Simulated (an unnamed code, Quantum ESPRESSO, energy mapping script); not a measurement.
# CuF2 monolayer: exchange couplings from total energies, part 2 of 3

Aim: the exchange couplings of CuF2 monolayer from the energies of a few collinear orders, and the ordering temperature that they give.

PBE with U = 6.6 eV on Cu d, ortho-atomic projectors; plane waves, U on orthogonalised atomic orbitals unless named otherwise, collinear spin, no spin–orbit coupling.

So far. Step 3 (Parallel start in cell A (6 atoms)): The run ends ferromagnetic.

## (4) Order 2: compensated +−, cell A of 6 atoms

Level of this step: PBE with U = 6.6 eV on Cu d, ortho-atomic projectors, GBRV potentials (Quantum ESPRESSO).

This order reverses 2 of the 4 neighbours at 3.73 Å, 4 of the 4 neighbours at 5.28 Å and 0 of the 4 neighbours at 7.47 Å, counted for an average magnetic atom.

pw.in

```
&control
  calculation = 'scf'
  prefix = 'pw'
  outdir = './tmp/'
  pseudo_dir = './pseudo/'
  verbosity = 'low'
/
&system
  ibrav = 0
  nat = 6
  ntyp = 3
  ecutwfc = 45
  ecutrho = 360
  nbnd = 46
  occupations = 'smearing'
  smearing = 'fd'
  degauss = 0.00367493
  nspin = 2
  starting_magnetization(1) = 0.0526
  starting_magnetization(2) = -0.0526
/
&electrons
  conv_thr = 1.5e-08
  electron_maxstep = 120
  mixing_beta = 0.3
  mixing_mode = 'plain'
/
ATOMIC_SPECIES
  Cu1 63.5460 Cu.upf
  Cu2 63.5460 Cu.upf
  F 18.9984 F.upf
CELL_PARAMETERS angstrom
  3.73279800 0.00000000 0.00000000
  0.00000000 7.46559600 0.00000000
  0.00000000 0.00000000 15.00000000
ATOMIC_POSITIONS crystal
  Cu1 0.00000000 0.00000000 0.50000000
  Cu2 0.00000000 0.50000000 0.50000000
  F 0.50000000 0.00000000 0.50000000
  F 0.50000000 0.50000000 0.50000000
  F 0.00000000 0.25000000 0.50000000
  F 0.00000000 0.75000000 0.50000000
K_POINTS automatic
  7 4 1 0 0 0
HUBBARD {ortho-atomic}
U Cu1-3d 6.6
U Cu2-3d 6.6
```

Started as:

```console
> OMP_NUM_THREADS=1 mpirun -n 8 pw.x -nk 4 -in pw.in > pw.out
```

The program printed:

```text
[banner, memory and clock lines left out]
Program PWSCF v.7.5 starts
[...]
unit-cell volume          =    2820.8944 (a.u.)^3
     number of atoms/cell      =            6
[...]
number of electrons       =        66.00
     number of Kohn-Sham states=           46
     kinetic-energy cutoff     =      45.0000  Ry
     charge density cutoff     =     360.0000  Ry
     scf convergence threshold =      1.5E-08
[...]
Exchange-correlation=  SLA  PW   PBX  PBC
[...]
Hubbard projectors: ortho-atomic
     Hubbard parameters of DFT+U (Dudarev formulation) in eV:
[...]
atomic species   magnetization
[...]
8 Sym. Ops., with inversion, found
[...]
number of k points=    12  Fermi-Dirac smearing, width (Ry)=  0.0037
[...]
Number of occupied Hubbard levels =   16.0000
     Atomic wfc used for Hubbard projectors are orthogonalized
[...]
iteration #  1     ecut=    45.00 Ry     beta= 0.30
[...]
Number of occupied Hubbard levels =   17.9313
[...]
total energy              =   -1001.67399628 Ry
     estimated scf accuracy    <       0.77536922 Ry
     total magnetization       =    -0.00 Bohr mag/cell
     absolute magnetization    =     2.10 Bohr mag/cell
     iteration #  2     ecut=    45.00 Ry     beta= 0.30
[...]
total energy              =   -1001.84809415 Ry
     estimated scf accuracy    <       0.07137989 Ry
     total magnetization       =     0.00 Bohr mag/cell
     absolute magnetization    =     1.92 Bohr mag/cell
     iteration #  3     ecut=    45.00 Ry     beta= 0.30
[...]
total energy              =   -1001.85417518 Ry
     estimated scf accuracy    <       0.03676149 Ry
     total magnetization       =     0.00 Bohr mag/cell
     absolute magnetization    =     1.93 Bohr mag/cell
[...]
total energy              =   -1001.85751906 Ry
[...]
iteration # 14     ecut=    45.00 Ry     beta= 0.30
[...]
total energy              =   -1001.85751911 Ry
     estimated scf accuracy    <       0.00000004 Ry
     total magnetization       =    -0.00 Bohr mag/cell
     absolute magnetization    =     1.98 Bohr mag/cell
     iteration # 15     ecut=    45.00 Ry     beta= 0.30
[...]
Magnetic moment per site  (integrated on atomic sphere of radius R)
     atom   1 (R=0.206)  charge= 16.1516  magn=  0.8083
     atom   2 (R=0.206)  charge= 16.1516  magn= -0.8083
[...]
SPIN  1
     eigenvalues:
[...]
eigenvectors (columns):
[...]
occupation matrix ns (before diag.):
[...]
SPIN  2
     eigenvalues:
[...]
eigenvectors (columns):
[...]
occupation matrix ns (before diag.):
[...]
-0.000  0.000  0.000  0.992 -0.000
       0.000  0.000  0.000 -0.000  0.996
     Number of occupied Hubbard levels =   18.2071
 ------ SPIN UP ------------
          k = 0.0000 0.0000 0.0000 ( 14385 PWs)   bands (ev):
  -117.0098-115.7581 -74.8540 -74.8135 -73.4546 -73.3143 -73.2984 -72.9147
   -26.5826 -26.2430 -26.0297 -25.8335 -11.9036 -10.5206 -10.0969  -9.7033
    -9.6761  -9.3976  -9.2171  -9.1014  -9.0733  -8.9576  -8.7283  -8.7073
    -7.7707  -7.6034  -7.1876  -7.0419  -6.6296  -6.3725  -6.3682  -6.2247
[...]
3.3514   3.5915   4.1402   4.2991   4.5619   5.3220
          k = 0.0000 0.1250 0.0000 ( 14414 PWs)   bands (ev):
  -117.0098-115.7582 -74.8540 -74.8135 -73.4546 -73.3144 -73.2984 -72.9147
[...]
3.3085   3.5377   4.2074   4.4412   5.3272   5.3465
          k = 0.0000-0.2500 0.0000 ( 14430 PWs)   bands (ev):
  -117.0098-115.7582 -74.8540 -74.8135 -73.4546 -73.3144 -73.2984 -72.9147
[...]
3.6943   3.6963   4.0491   4.0870   6.1362   6.1567
          k = 0.1429 0.0000 0.0000 ( 14379 PWs)   bands (ev):
[...]
k = 0.1429-0.2500 0.0000 ( 14408 PWs)   bands (ev):
[...]
k = 0.2857-0.2500 0.0000 ( 14406 PWs)   bands (ev):
[...]
------ SPIN DOWN ----------
[...]
k = 0.2857-0.2500 0.0000 ( 14406 PWs)   bands (ev):
[...]
k = 0.4286 0.0000 0.0000 ( 14343 PWs)   bands (ev):
[...]
k = 0.4286 0.1250 0.0000 ( 14347 PWs)   bands (ev):
  -117.0097-115.7581 -74.8540 -74.8141 -73.4546 -73.3143 -73.2991 -72.9146
[...]
4.3730   5.0247   5.3318   5.3426   5.3548   5.5209
          k = 0.4286-0.2500 0.0000 ( 14326 PWs)   bands (ev):
  -117.0097-115.7581 -74.8540 -74.8141 -73.4546 -73.3143 -73.2991 -72.9146
[...]
-6.8868  -6.7312  -6.6771  -6.6272  -6.3392  -6.1217  -5.9953  -5.9501
    -5.3898  -1.2762   2.6514   2.7511   2.9248   2.9409   4.1974   4.2183
     4.7427   4.7429   4.7555   4.7696   5.7936   5.7968
     the Fermi energy is    -3.8365 ev
!    total energy              =   -1001.85751909 Ry
     estimated scf accuracy    <          3.4E-10 Ry
     smearing contrib. (-TS)   =      -0.00000000 Ry
     internal energy E=F+TS    =   -1001.85751909 Ry
     The total energy is F=E-TS. E is the sum of the following terms:
     one-electron contribution =   -2935.75504735 Ry
     hartree contribution      =    1474.22198647 Ry
     xc contribution           =    -114.96474310 Ry
     ewald contribution        =     574.52304787 Ry
     Hubbard energy            =       0.11723702 Ry
     total magnetization       =    -0.00 Bohr mag/cell
     absolute magnetization    =     1.98 Bohr mag/cell
     convergence has been achieved in  15 iterations
```

Spin moment in the sphere by atom:

| atom | spin moment in the sphere (μB) |
| --- | --- |
| Cu1 | 0.808 |
| Cu2 | -0.808 |
| F3 | 0.064 |
| F4 | -0.064 |
| F5 | 0.000 |
| F6 | 0.000 |

The run ends antiferromagnetic, 50.34 meV a magnetic atom below the parallel order of its cell.

## (5) Order 3: parallel, cell B of 6 atoms

A new cell needs its own zero of energy.

This run holds the same structure in another cell (a 3.733 → 5.279 Å, γ 90.0 → 45.0°).

pw.in

```
&control
  calculation = 'scf'
  prefix = 'pw'
  outdir = './tmp/'
  pseudo_dir = './pseudo/'
  verbosity = 'low'
/
&system
  ibrav = 0
  nat = 6
  ntyp = 2
  ecutwfc = 45
  ecutrho = 360
  nbnd = 47
  occupations = 'smearing'
  smearing = 'fd'
  degauss = 0.00367493
  nspin = 2
  starting_magnetization(1) = 0.0526
/
&electrons
  conv_thr = 1.5e-08
  electron_maxstep = 120
  mixing_beta = 0.3
  mixing_mode = 'plain'
/
ATOMIC_SPECIES
  Cu 63.5460 Cu.upf
  F 18.9984 F.upf
CELL_PARAMETERS angstrom
  3.73279800 3.73279800 0.00000000
  0.00000000 7.46559600 0.00000000
  0.00000000 0.00000000 15.00000000
ATOMIC_POSITIONS crystal
  Cu 0.00000000 0.00000000 0.50000000
  Cu 0.00000000 0.50000000 0.50000000
  F 0.50000000 0.75000000 0.50000000
  F 0.50000000 0.25000000 0.50000000
  F 0.00000000 0.25000000 0.50000000
  F 0.00000000 0.75000000 0.50000000
K_POINTS automatic
  7 7 1 0 0 0
HUBBARD {ortho-atomic}
U Cu-3d 6.6
```

Started as:

```console
> OMP_NUM_THREADS=1 mpirun -n 8 pw.x -nk 8 -in pw.in > pw.out
```

The program printed:

```text
[banner, memory and clock lines left out]
Program PWSCF v.7.5 starts
[...]
unit-cell volume          =    2820.8944 (a.u.)^3
     number of atoms/cell      =            6
[...]
number of electrons       =        66.00
     number of Kohn-Sham states=           47
     kinetic-energy cutoff     =      45.0000  Ry
     charge density cutoff     =     360.0000  Ry
[...]
The total energy is F=E-TS. E is the sum of the following terms:
     one-electron contribution =   -2935.57765452 Ry
     hartree contribution      =    1474.06346432 Ry
     xc contribution           =    -114.96784949 Ry
     ewald contribution        =     574.52304787 Ry
     Hubbard energy            =       0.10886913 Ry
     total magnetization       =     2.00 Bohr mag/cell
     absolute magnetization    =     2.11 Bohr mag/cell
     convergence has been achieved in  12 iterations
[key lines of the parts left out:]
!    total energy              =   -1001.85012270 Ry
the Fermi energy is    -3.6403 ev
```

The run ends ferromagnetic. For each magnetic atom its energy differs from the parallel run of the first cell by -0.02 meV, an error that one common reference would have brought in.

## (6) Run 4 (compensated +−; cell B, 6 atoms)

This order reverses 4 of the 4 neighbours at 3.73 Å, 0 of the 4 neighbours at 5.28 Å and 0 of the 4 neighbours at 7.47 Å, counted for an average magnetic atom.

pw.in, as its differences from that of step 5:

```diff
@@ -10,6 +10,6 @@
   nat = 6
-  ntyp = 2
+  ntyp = 3
   ecutwfc = 45
   ecutrho = 360
-  nbnd = 47
+  nbnd = 46
   occupations = 'smearing'
@@ -19,2 +19,3 @@
   starting_magnetization(1) = 0.0526
+  starting_magnetization(2) = -0.0526
 /
@@ -27,3 +28,4 @@
 ATOMIC_SPECIES
-  Cu 63.5460 Cu.upf
+  Cu1 63.5460 Cu.upf
+  Cu2 63.5460 Cu.upf
   F 18.9984 F.upf
@@ -34,4 +36,4 @@
 ATOMIC_POSITIONS crystal
-  Cu 0.00000000 0.00000000 0.50000000
-  Cu 0.00000000 0.50000000 0.50000000
+  Cu1 0.00000000 0.00000000 0.50000000
+  Cu2 0.00000000 0.50000000 0.50000000
   F 0.50000000 0.75000000 0.50000000
@@ -43,2 +45,3 @@
 HUBBARD {ortho-atomic}
-U Cu-3d 6.6
+U Cu1-3d 6.6
+U Cu2-3d 6.6
```

The program printed:

```text
[banner, memory and clock lines left out]
Program PWSCF v.7.5 starts
[...]
unit-cell volume          =    2820.8944 (a.u.)^3
     number of atoms/cell      =            6
[...]
number of electrons       =        66.00
     number of Kohn-Sham states=           46
     kinetic-energy cutoff     =      45.0000  Ry
     charge density cutoff     =     360.0000  Ry
[...]
The total energy is F=E-TS. E is the sum of the following terms:
     one-electron contribution =   -2935.92072138 Ry
     hartree contribution      =    1474.37465537 Ry
     xc contribution           =    -114.96466142 Ry
     ewald contribution        =     574.52304787 Ry
     Hubbard energy            =       0.12400364 Ry
     total magnetization       =    -0.00 Bohr mag/cell
     absolute magnetization    =     1.89 Bohr mag/cell
     convergence has been achieved in  13 iterations
[key lines of the parts left out:]
!    total energy              =   -1001.86367593 Ry
the Fermi energy is    -3.7169 ev
```

The run ends antiferromagnetic, 92.20 meV a magnetic atom below the parallel order of its cell.

## (7) Parallel start in cell C (9 atoms)

A new cell needs its own zero of energy.

pw.in

```
&control
  calculation = 'scf'
  prefix = 'pw'
  outdir = './tmp/'
  pseudo_dir = './pseudo/'
  verbosity = 'low'
/
&system
  ibrav = 0
  nat = 9
  ntyp = 2
  ecutwfc = 45
  ecutrho = 360
  nbnd = 68
  occupations = 'smearing'
  smearing = 'fd'
  degauss = 0.00367493
  nspin = 2
  starting_magnetization(1) = 0.0526
/
&electrons
  conv_thr = 2.2e-08
  electron_maxstep = 120
  mixing_beta = 0.3
  mixing_mode = 'plain'
/
ATOMIC_SPECIES
  Cu 63.5460 Cu.upf
  F 18.9984 F.upf
CELL_PARAMETERS angstrom
  3.73279800 3.73279800 0.00000000
  0.00000000 11.19839400 0.00000000
  0.00000000 0.00000000 15.00000000
ATOMIC_POSITIONS crystal
  Cu 0.00000000 0.00000000 0.50000000
  Cu 0.00000000 0.33333333 0.50000000
  Cu 0.00000000 0.66666667 0.50000000
  F 0.50000000 0.83333333 0.50000000
  F 0.50000000 0.16666667 0.50000000
  F 0.50000000 0.50000000 0.50000000
  F 0.00000000 0.16666667 0.50000000
  F 0.00000000 0.50000000 0.50000000
  F 0.00000000 0.83333333 0.50000000
K_POINTS automatic
  9 3 1 0 0 0
HUBBARD {ortho-atomic}
U Cu-3d 6.6
```

Started as:

```console
> OMP_NUM_THREADS=1 mpirun -n 8 pw.x -nk 4 -in pw.in > pw.out
```

The program printed:

```text
[banner, memory and clock lines left out]
Program PWSCF v.7.5 starts
[...]
unit-cell volume          =    4231.3416 (a.u.)^3
     number of atoms/cell      =            9
[...]
number of electrons       =        99.00
     number of Kohn-Sham states=           68
     kinetic-energy cutoff     =      45.0000  Ry
     charge density cutoff     =     360.0000  Ry
[...]
The total energy is F=E-TS. E is the sum of the following terms:
     one-electron contribution =   -4403.36490091 Ry
     hartree contribution      =    2211.09346587 Ry
     xc contribution           =    -172.45162351 Ry
     ewald contribution        =     861.78457181 Ry
     Hubbard energy            =       0.16330423 Ry
     total magnetization       =     3.00 Bohr mag/cell
     absolute magnetization    =     3.16 Bohr mag/cell
     convergence has been achieved in  12 iterations
[key lines of the parts left out:]
!    total energy              =   -1502.77518252 Ry
the Fermi energy is    -3.6576 ev
```

The run ends ferromagnetic. For each magnetic atom its energy differs from the parallel run of the first cell by -0.02 meV, an error that one common reference would have brought in.

## (8) Uncompensated ++− start in cell C (9 atoms)

This order reverses 2.67 of the 4 neighbours at 3.73 Å, 1.33 of the 4 neighbours at 5.28 Å and 2.67 of the 4 neighbours at 7.47 Å, counted for an average magnetic atom.

pw.in, as its differences from that of step 7:

```diff
@@ -10,6 +10,6 @@
   nat = 9
-  ntyp = 2
+  ntyp = 3
   ecutwfc = 45
   ecutrho = 360
-  nbnd = 68
+  nbnd = 67
   occupations = 'smearing'
@@ -19,2 +19,3 @@
   starting_magnetization(1) = 0.0526
+  starting_magnetization(2) = -0.0526
 /
@@ -27,3 +28,4 @@
 ATOMIC_SPECIES
-  Cu 63.5460 Cu.upf
+  Cu1 63.5460 Cu.upf
+  Cu2 63.5460 Cu.upf
   F 18.9984 F.upf
@@ -34,5 +36,5 @@
 ATOMIC_POSITIONS crystal
-  Cu 0.00000000 0.00000000 0.50000000
-  Cu 0.00000000 0.33333333 0.50000000
-  Cu 0.00000000 0.66666667 0.50000000
+  Cu1 0.00000000 0.00000000 0.50000000
+  Cu1 0.00000000 0.33333333 0.50000000
+  Cu2 0.00000000 0.66666667 0.50000000
   F 0.50000000 0.83333333 0.50000000
@@ -46,2 +48,3 @@
 HUBBARD {ortho-atomic}
-U Cu-3d 6.6
+U Cu1-3d 6.6
+U Cu2-3d 6.6
```

The program printed:

```text
[banner, memory and clock lines left out]
Program PWSCF v.7.5 starts
[...]
unit-cell volume          =    4231.3416 (a.u.)^3
     number of atoms/cell      =            9
[...]
number of electrons       =        99.00
     number of Kohn-Sham states=           67
     kinetic-energy cutoff     =      45.0000  Ry
     charge density cutoff     =     360.0000  Ry
[...]
The total energy is F=E-TS. E is the sum of the following terms:
     one-electron contribution =   -4403.73112700 Ry
     hartree contribution      =    2211.42439762 Ry
     xc contribution           =    -172.44725126 Ry
     ewald contribution        =     861.78457181 Ry
     Hubbard energy            =       0.17993371 Ry
     total magnetization       =     1.00 Bohr mag/cell
     absolute magnetization    =     2.93 Bohr mag/cell
     convergence has been achieved in  14 iterations
[key lines of the parts left out:]
!    total energy              =   -1502.78947513 Ry
the Fermi energy is    -3.9692 ev
```

The run ends ferrimagnetic, 64.82 meV a magnetic atom below the parallel order of its cell.

(Continued in part 3 of 3.)

[Logs and program files are shortened in this print: banners, set-up blocks, solver, clock and traceback lines can be left out without a mark of their own.]

[Logs are printed without paths, hosts, clocks, repeated set-up lines and the standing remarks that a program may print on its own settings, such as how far it seeks lower states.]

[Hosts, paths, dates, database ids (printed as entryN), source tags and the programs' standing remarks are cut or masked in the printed files.]

[Where a cell is said to come from a database of computed structures, the database is the Materials Project.]
